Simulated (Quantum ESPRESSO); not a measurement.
# Band extrema and thermoelectric coefficients of CuBiSeO, part 2 of 6

Aim: where do the bands of CuBiSeO have their extrema, how heavy are electrons and holes, and what Seebeck coefficient follows?

Quantum ESPRESSO 7.5; DFT LDA, scalar-relativistic, plane waves, PseudoDojo norm-conserving pseudopotentials.

So far, gap on the ground-state mesh (eV): step 2 (a first look on a coarse mesh) 0.112.

In doubt: a PseudoDojo file used here is known to give poor structures and forces, which bears on pressures, cells, forces and phonons.

### Step 3. Ground state

The self-consistent density of the unstrained cell, on which its band runs build.

Contents of scf.in:

```
 &control
    calculation='scf',
    prefix='x',
    outdir='./tmp',
    pseudo_dir='./pseudo',
    tprnfor=.true.,
    tstress=.true.,
 /
 &system
    ibrav=0,
    nat=8,
    ntyp=4,
    ecutwfc=92.0,
    occupations='smearing',
    smearing='gaussian',
    degauss=0.002,
 /
 &electrons
    conv_thr=1.0d-12,
    mixing_beta=0.7,
    electron_maxstep=100,
 /
ATOMIC_SPECIES
 Cu     63.5460  Cu.upf
 Bi    208.9804  Bi.upf
 Se     78.9710  Se.upf
 O      15.9990  O.upf
CELL_PARAMETERS angstrom
     3.949713000    0.000000000    0.000000000
     0.000000000    3.949713000    0.000000000
     0.000000000    0.000000000    9.067505000
ATOMIC_POSITIONS crystal
 Cu     0.000000000   0.000000000   0.500000000
 Cu     0.500000000   0.500000000   0.500000000
 Bi     0.000000000   0.500000000   0.860179000
 Bi     0.500000000   0.000000000   0.139821000
 Se     0.500000000   0.000000000   0.672824000
 Se     0.000000000   0.500000000   0.327176000
 O      0.500000000   0.500000000   0.000000000
 O      0.000000000   0.000000000   0.000000000
K_POINTS automatic
 10 10 4 0 0 0
```

Launch:

```sh
$ OMP_NUM_THREADS=1 mpirun -n 4 pw.x -nk 4 -in scf.in > scf.out
```

Output:

```text
[banner, memory and clock lines left out]
Program PWSCF v.7.5

     Message from routine setup:
     using ibrav=0 with symmetry is DISCOURAGED, use correct ibrav instead

     G-vector sticks info

     bravais-lattice index     =            0
     lattice parameter (alat)  =       7.4639  a.u.
     unit-cell volume          =     954.5869 (a.u.)^3
     number of atoms/cell      =            8
     number of atomic types    =            4
     number of electrons       =       112.00
     number of Kohn-Sham states=           67
     kinetic-energy cutoff     =      92.0000  Ry
     charge density cutoff     =     368.0000  Ry
     scf convergence threshold =      1.0E-12
     mixing beta               =       0.7000
     number of iterations used =            8  plain     mixing
     Exchange-correlation= SLA  PW   NOGX NOGC
                           (   1   4   0   0   0   0   0)

     celldm(1)=   7.463876  celldm(2)=   0.000000  celldm(3)=   0.000000
     celldm(4)=   0.000000  celldm(5)=   0.000000  celldm(6)=   0.000000

     crystal axes: (cart. coord. in units of alat)
               a(1) = (   1.000000   0.000000   0.000000 )
               a(2) = (   0.000000   1.000000   0.000000 )
               a(3) = (   0.000000   0.000000   2.295738 )

     reciprocal axes: (cart. coord. in units 2 pi/alat)
               b(1) = (  1.000000  0.000000  0.000000 )
               b(2) = (  0.000000  1.000000  0.000000 )
               b(3) = (  0.000000  0.000000  0.435590 )

     PseudoPot. # 1 for Cu read from file:
     ./pseudo/Cu.upf
     Pseudo is Norm-conserving + core correction, Zval = 19.0
     Using radial grid of 1456 points,  6 beta functions with:
                l(1) =   0
                l(2) =   0
                l(3) =   1
                l(4) =   1
                l(5) =   2
                l(6) =   2

     PseudoPot. # 2 for Bi read from file:
     ./pseudo/Bi.upf
     Pseudo is Norm-conserving + core correction, Zval = 15.0
     Using radial grid of 1454 points,  6 beta functions with:
                l(1) =   0
                l(2) =   0
                l(3) =   1
                l(4) =   1
                l(5) =   2
                l(6) =   2

     PseudoPot. # 3 for Se read from file:
     ./pseudo/Se.upf
     Pseudo is Norm-conserving + core correction, Zval = 16.0
     Using radial grid of 1198 points,  6 beta functions with:
                l(1) =   0
                l(2) =   0
                l(3) =   1
                l(4) =   1
                l(5) =   2
                l(6) =   2

     PseudoPot. # 4 for O  read from file:
     ./pseudo/O.upf
     Pseudo is Norm-conserving + core correction, Zval =  6.0
     Using radial grid of  926 points,  5 beta functions with:
                l(1) =   0
                l(2) =   0
                l(3) =   1
                l(4) =   1
                l(5) =   2

     atomic species   valence    mass     pseudopotential
     Cu               19.00    63.54600     Cu( 1.00)
     Bi               15.00   208.98040     Bi( 1.00)
     Se               16.00    78.97100     Se( 1.00)
     O                 6.00    15.99900     O ( 1.00)

     16 Sym. Ops., with inversion, found ( 8 have fractional translation)

   Cartesian axes

     site n.     atom                  positions (alat units)
         1        Cu     tau(   1) = (   0.0000000   0.0000000   1.1478688  )
         2        Cu     tau(   2) = (   0.5000000   0.5000000   1.1478688  )
         3        Bi     tau(   3) = (   0.0000000   0.5000000   1.9747454  )
         4        Bi     tau(   4) = (   0.5000000   0.0000000   0.3209923  )
         5        Se     tau(   5) = (   0.5000000   0.0000000   1.5446274  )
         6        Se     tau(   6) = (   0.0000000   0.5000000   0.7511103  )
         7        O      tau(   7) = (   0.5000000   0.5000000   0.0000000  )
         8        O      tau(   8) = (   0.0000000   0.0000000   0.0000000  )

     number of k points=    63  Gaussian smearing, width (Ry)=  0.0020
                       cart. coord. in units 2pi/alat
        k(    1) = (   0.0000000   0.0000000   0.0000000), wk =   0.0050000
        k(    2) = (   0.0000000   0.0000000   0.1088975), wk =   0.0100000
        k(    3) = (   0.0000000   0.0000000  -0.2177949), wk =   0.0050000
        k(    4) = (   0.0000000   0.1000000   0.0000000), wk =   0.0200000
        k(    5) = (   0.0000000   0.1000000   0.1088975), wk =   0.0400000
        k(    6) = (   0.0000000   0.1000000  -0.2177949), wk =   0.0200000
        k(    7) = (   0.0000000   0.2000000   0.0000000), wk =   0.0200000
        k(    8) = (   0.0000000   0.2000000   0.1088975), wk =   0.0400000
        k(    9) = (   0.0000000   0.2000000  -0.2177949), wk =   0.0200000
        k(   10) = (   0.0000000   0.3000000   0.0000000), wk =   0.0200000
        k(   11) = (   0.0000000   0.3000000   0.1088975), wk =   0.0400000
        k(   12) = (   0.0000000   0.3000000  -0.2177949), wk =   0.0200000
        k(   13) = (   0.0000000   0.4000000   0.0000000), wk =   0.0200000
        k(   14) = (   0.0000000   0.4000000   0.1088975), wk =   0.0400000
        k(   15) = (   0.0000000   0.4000000  -0.2177949), wk =   0.0200000
        k(   16) = (   0.0000000  -0.5000000   0.0000000), wk =   0.0100000
[...]
k(   56) = (   0.4000000   0.4000000   0.1088975), wk =   0.0400000
        k(   57) = (   0.4000000   0.4000000  -0.2177949), wk =   0.0200000
        k(   58) = (   0.4000000  -0.5000000   0.0000000), wk =   0.0200000
        k(   59) = (   0.4000000  -0.5000000   0.1088975), wk =   0.0400000
        k(   60) = (   0.4000000  -0.5000000  -0.2177949), wk =   0.0200000
        k(   61) = (  -0.5000000  -0.5000000   0.0000000), wk =   0.0050000
        k(   62) = (  -0.5000000  -0.5000000   0.1088975), wk =   0.0100000
        k(   63) = (  -0.5000000  -0.5000000  -0.2177949), wk =   0.0050000

     Dense  grid:   113705 G-vectors     FFT dimensions: (  48,  48, 108)

     Initial potential from superposition of free atoms

     starting charge     111.9980, renormalised to     112.0000
     Starting wfcs are   64 randomized atomic wfcs +    3 random wfcs

     per-process dynamical memory:   335.3 Mb

     Self-consistent Calculation

     iteration #  1     ecut=    92.00 Ry     beta= 0.70
     Davidson diagonalization with overlap
     ethr =  1.00E-02,  avg # of iterations =  4.1

     total energy              =   -1635.28686911 Ry
     estimated scf accuracy    <       1.76820820 Ry

     iteration #  2     ecut=    92.00 Ry     beta= 0.70
     Davidson diagonalization with overlap
[...]
-11.4568 -11.4530 -11.4530 -11.4316  -7.8480  -5.3983  -2.0121  -1.4889
     0.7870   2.8100   5.7549   5.7549   6.9745   8.1134   8.2782   8.2782
     8.4207   8.6587   8.6587   9.0233   9.0233   9.1382   9.1699  10.0635
    10.0663  10.4633  10.5930  10.5930  10.8207  11.1818  11.7860  11.7860
    12.2648  12.5164  14.6340  14.6340  15.4776  16.2883  16.2883  16.3209
    16.4446  17.2548  18.8223

          k = 0.0000 0.0000-0.2178 ( 14156 PWs)   bands (ev):

[...]
16.9904  17.3068  19.0012

          k = 0.0000 0.1000 0.0000 ( 14247 PWs)   bands (ev):

[...]
16.8464  17.3525  18.6649

          k = 0.0000 0.1000 0.1089 ( 14256 PWs)   bands (ev):

[...]
16.8488  17.5222  18.5392

          k = 0.0000 0.1000-0.2178 ( 14238 PWs)   bands (ev):

[...]
17.4488  17.4618  18.4172

          k = 0.0000 0.2000 0.0000 ( 14245 PWs)   bands (ev):

[...]
17.3590  17.5070  18.2244

          k = 0.0000 0.2000 0.1089 ( 14241 PWs)   bands (ev):

[...]
17.3860  17.7181  18.2563

          k = 0.0000 0.2000-0.2178 ( 14230 PWs)   bands (ev):

[...]
17.3302  17.9025  18.2892

          k = 0.0000 0.3000 0.0000 ( 14213 PWs)   bands (ev):

[...]
17.3478  17.9140  18.1189

          k = 0.0000 0.3000 0.1089 ( 14227 PWs)   bands (ev):

[...]
17.5606  18.0321  18.1175

          k = 0.0000 0.3000-0.2178 ( 14248 PWs)   bands (ev):

[...]
17.4679  18.1202  18.1774

          k = 0.0000 0.4000 0.0000 ( 14246 PWs)   bands (ev):

[...]
17.4194  17.7179  18.4979

          k = 0.0000 0.4000 0.1089 ( 14230 PWs)   bands (ev):

[...]
17.5353  17.8147  18.4106

          k = 0.0000 0.4000-0.2178 ( 14236 PWs)   bands (ev):

[...]
17.5100  17.9007  18.3343

          k = 0.0000-0.5000 0.0000 ( 14242 PWs)   bands (ev):

[...]
17.4756  17.4756  19.1724

          k = 0.0000-0.5000 0.1089 ( 14242 PWs)   bands (ev):

[...]
k = 0.0000-0.5000-0.2178 ( 14208 PWs)   bands (ev):

[...]
k = 0.1000 0.1000 0.0000 ( 14256 PWs)   bands (ev):

[...]
k = 0.1000 0.1000 0.1089 ( 14242 PWs)   bands (ev):

[...]
k = 0.1000 0.1000-0.2178 ( 14238 PWs)   bands (ev):

[...]
k = 0.1000 0.2000 0.0000 ( 14246 PWs)   bands (ev):

[...]
k = 0.1000 0.2000 0.1089 ( 14228 PWs)   bands (ev):

[...]
k = 0.1000 0.2000-0.2178 ( 14238 PWs)   bands (ev):

[...]
k = 0.1000 0.3000 0.0000 ( 14230 PWs)   bands (ev):

[...]
k = 0.1000 0.3000 0.1089 ( 14227 PWs)   bands (ev):

[...]
k = 0.1000 0.3000-0.2178 ( 14222 PWs)   bands (ev):

[...]
k = 0.1000 0.4000-0.2178 ( 14228 PWs)   bands (ev):

[...]
k = 0.1000-0.5000 0.0000 ( 14232 PWs)   bands (ev):

[...]
k = 0.1000-0.5000 0.1089 ( 14250 PWs)   bands (ev):

[...]
k = 0.1000-0.5000-0.2178 ( 14252 PWs)   bands (ev):

[...]
k = 0.2000 0.2000-0.2178 ( 14258 PWs)   bands (ev):

[...]
k = 0.2000 0.3000-0.2178 ( 14222 PWs)   bands (ev):

[...]
k = 0.2000 0.4000 0.0000 ( 14224 PWs)   bands (ev):

[...]
k = 0.2000 0.4000 0.1089 ( 14223 PWs)   bands (ev):

[...]
k = 0.2000 0.4000-0.2178 ( 14214 PWs)   bands (ev):

[...]
k = 0.2000-0.5000 0.0000 ( 14252 PWs)   bands (ev):

[...]
k = 0.2000-0.5000 0.1089 ( 14242 PWs)   bands (ev):

[...]
k = 0.2000-0.5000-0.2178 ( 14212 PWs)   bands (ev):

[...]
k = 0.3000 0.3000 0.0000 ( 14216 PWs)   bands (ev):

[...]
k = 0.3000 0.3000 0.1089 ( 14223 PWs)   bands (ev):

[...]
k = 0.3000 0.3000-0.2178 ( 14228 PWs)   bands (ev):

[...]
k = 0.3000 0.4000 0.0000 ( 14190 PWs)   bands (ev):

[...]
k = 0.3000 0.4000 0.1089 ( 14210 PWs)   bands (ev):

[...]
k = 0.3000 0.4000-0.2178 ( 14212 PWs)   bands (ev):

[...]
k = 0.3000-0.5000 0.0000 ( 14200 PWs)   bands (ev):

[...]
k = 0.3000-0.5000 0.1089 ( 14206 PWs)   bands (ev):

[...]
k = 0.3000-0.5000-0.2178 ( 14196 PWs)   bands (ev):

[...]
k = 0.4000 0.4000 0.0000 ( 14178 PWs)   bands (ev):

[...]
k = 0.4000 0.4000 0.1089 ( 14201 PWs)   bands (ev):

[...]
18.1472  18.6555  20.1150

          k = 0.4000 0.4000-0.2178 ( 14216 PWs)   bands (ev):

[...]
18.4105  18.8259  19.6083

          k = 0.4000-0.5000 0.0000 ( 14172 PWs)   bands (ev):

[...]
18.1396  18.1396  21.0819

          k = 0.4000-0.5000 0.1089 ( 14172 PWs)   bands (ev):

[...]
18.3901  18.3901  20.3887

          k = 0.4000-0.5000-0.2178 ( 14200 PWs)   bands (ev):

[...]
18.6143  18.6143  19.8187

          k =-0.5000-0.5000 0.0000 ( 14208 PWs)   bands (ev):

[...]
17.8078  17.8078  21.1402

          k =-0.5000-0.5000 0.1089 ( 14180 PWs)   bands (ev):

[...]
18.2272  18.2272  20.4828

          k =-0.5000-0.5000-0.2178 ( 14136 PWs)   bands (ev):

   -98.9627 -98.9627 -56.8476 -56.8476 -56.8256 -56.8256 -56.8041 -56.8041
   -35.7672 -35.7672 -35.7670 -35.7670 -35.7666 -35.7666 -35.7548 -35.7548
   -35.7534 -35.7534 -11.6736 -11.6736 -11.4884 -11.4884 -11.4517 -11.4517
   -11.4514 -11.4514 -11.4360 -11.4360  -6.1757  -6.1757  -0.7760  -0.7760
     0.2080   0.2080   5.6770   5.6770   6.9678   6.9678   7.2864   7.2864
     7.7502   7.7502   8.6719   8.6719   9.3919   9.3919   9.5104   9.5104
     9.8765   9.8765  10.0684  10.0684  10.2658  10.2658  10.9928  10.9928
    13.5221  13.5221  14.4084  14.4084  14.8719  14.8719  17.4159  17.4159
    18.5623  18.5623  19.9390

     the Fermi energy is    12.0567 ev

!    total energy              =   -1636.34211625 Ry
     estimated scf accuracy    <          5.3E-13 Ry
     smearing contrib. (-TS)   =      -0.00000010 Ry
     internal energy E=F+TS    =   -1636.34211615 Ry

     The total energy is F=E-TS. E is the sum of the following terms:
     one-electron contribution =   -1041.95000390 Ry
     hartree contribution      =     576.34690196 Ry
     xc contribution           =    -289.74851239 Ry
     ewald contribution        =    -880.99050183 Ry

     convergence has been achieved in  17 iterations

     Forces acting on atoms (cartesian axes, Ry/au):

     atom    1 type  1   force =     0.00000000    0.00000000    0.00000000
     atom    2 type  1   force =     0.00000000    0.00000000    0.00000000
     atom    3 type  2   force =     0.00000000    0.00000000    0.01511051
     atom    4 type  2   force =     0.00000000    0.00000000   -0.01511051
     atom    5 type  3   force =     0.00000000    0.00000000   -0.01574729
     atom    6 type  3   force =     0.00000000    0.00000000    0.01574729
     atom    7 type  4   force =     0.00000000    0.00000000    0.00000000
     atom    8 type  4   force =     0.00000000    0.00000000    0.00000000

     Total force =     0.030864     Total SCF correction =     0.000002

     [... stress block cut: pw.x gives wrong stresses with this Cu file ...]

     XML data file, charge density, pseudopotentials, collected wavefunctions
```

The job ended after 8 min (4 MPI ranks of Arm Neoverse V1, shared host; peak memory 0.44 GiB; 32 min of CPU time).

This step gave:

```yaml
free_energy: -22263.5687 eV
energy_per_atom: -2782.9461 eV
gap_on_the_ground_state_mesh: 0.1203 eV
```

Force by atom:

```
atom  x (eV/Å)  y (eV/Å)  z (eV/Å)   size
 Cu1     0.000     0.000     0.000  0.000
 Cu2     0.000     0.000     0.000  0.000
 Bi3     0.000     0.000     0.389  0.389
 Bi4     0.000     0.000    -0.389  0.389
 Se5     0.000     0.000    -0.405  0.405
 Se6     0.000     0.000     0.405  0.405
  O7     0.000     0.000     0.000  0.000
  O8     0.000     0.000     0.000  0.000
```

(Continued in part 3 of 6.)

[Launcher and loader lines and one remark on files are left out of these logs.]

[Logs are printed without paths, hosts, clocks, repeated set-up lines and the standing remarks that a program may print on its own settings, such as how far it seeks lower states.]

[Hosts, paths, dates, database ids (printed as entryN), source tags and the programs' standing remarks are cut or masked in the printed files.]
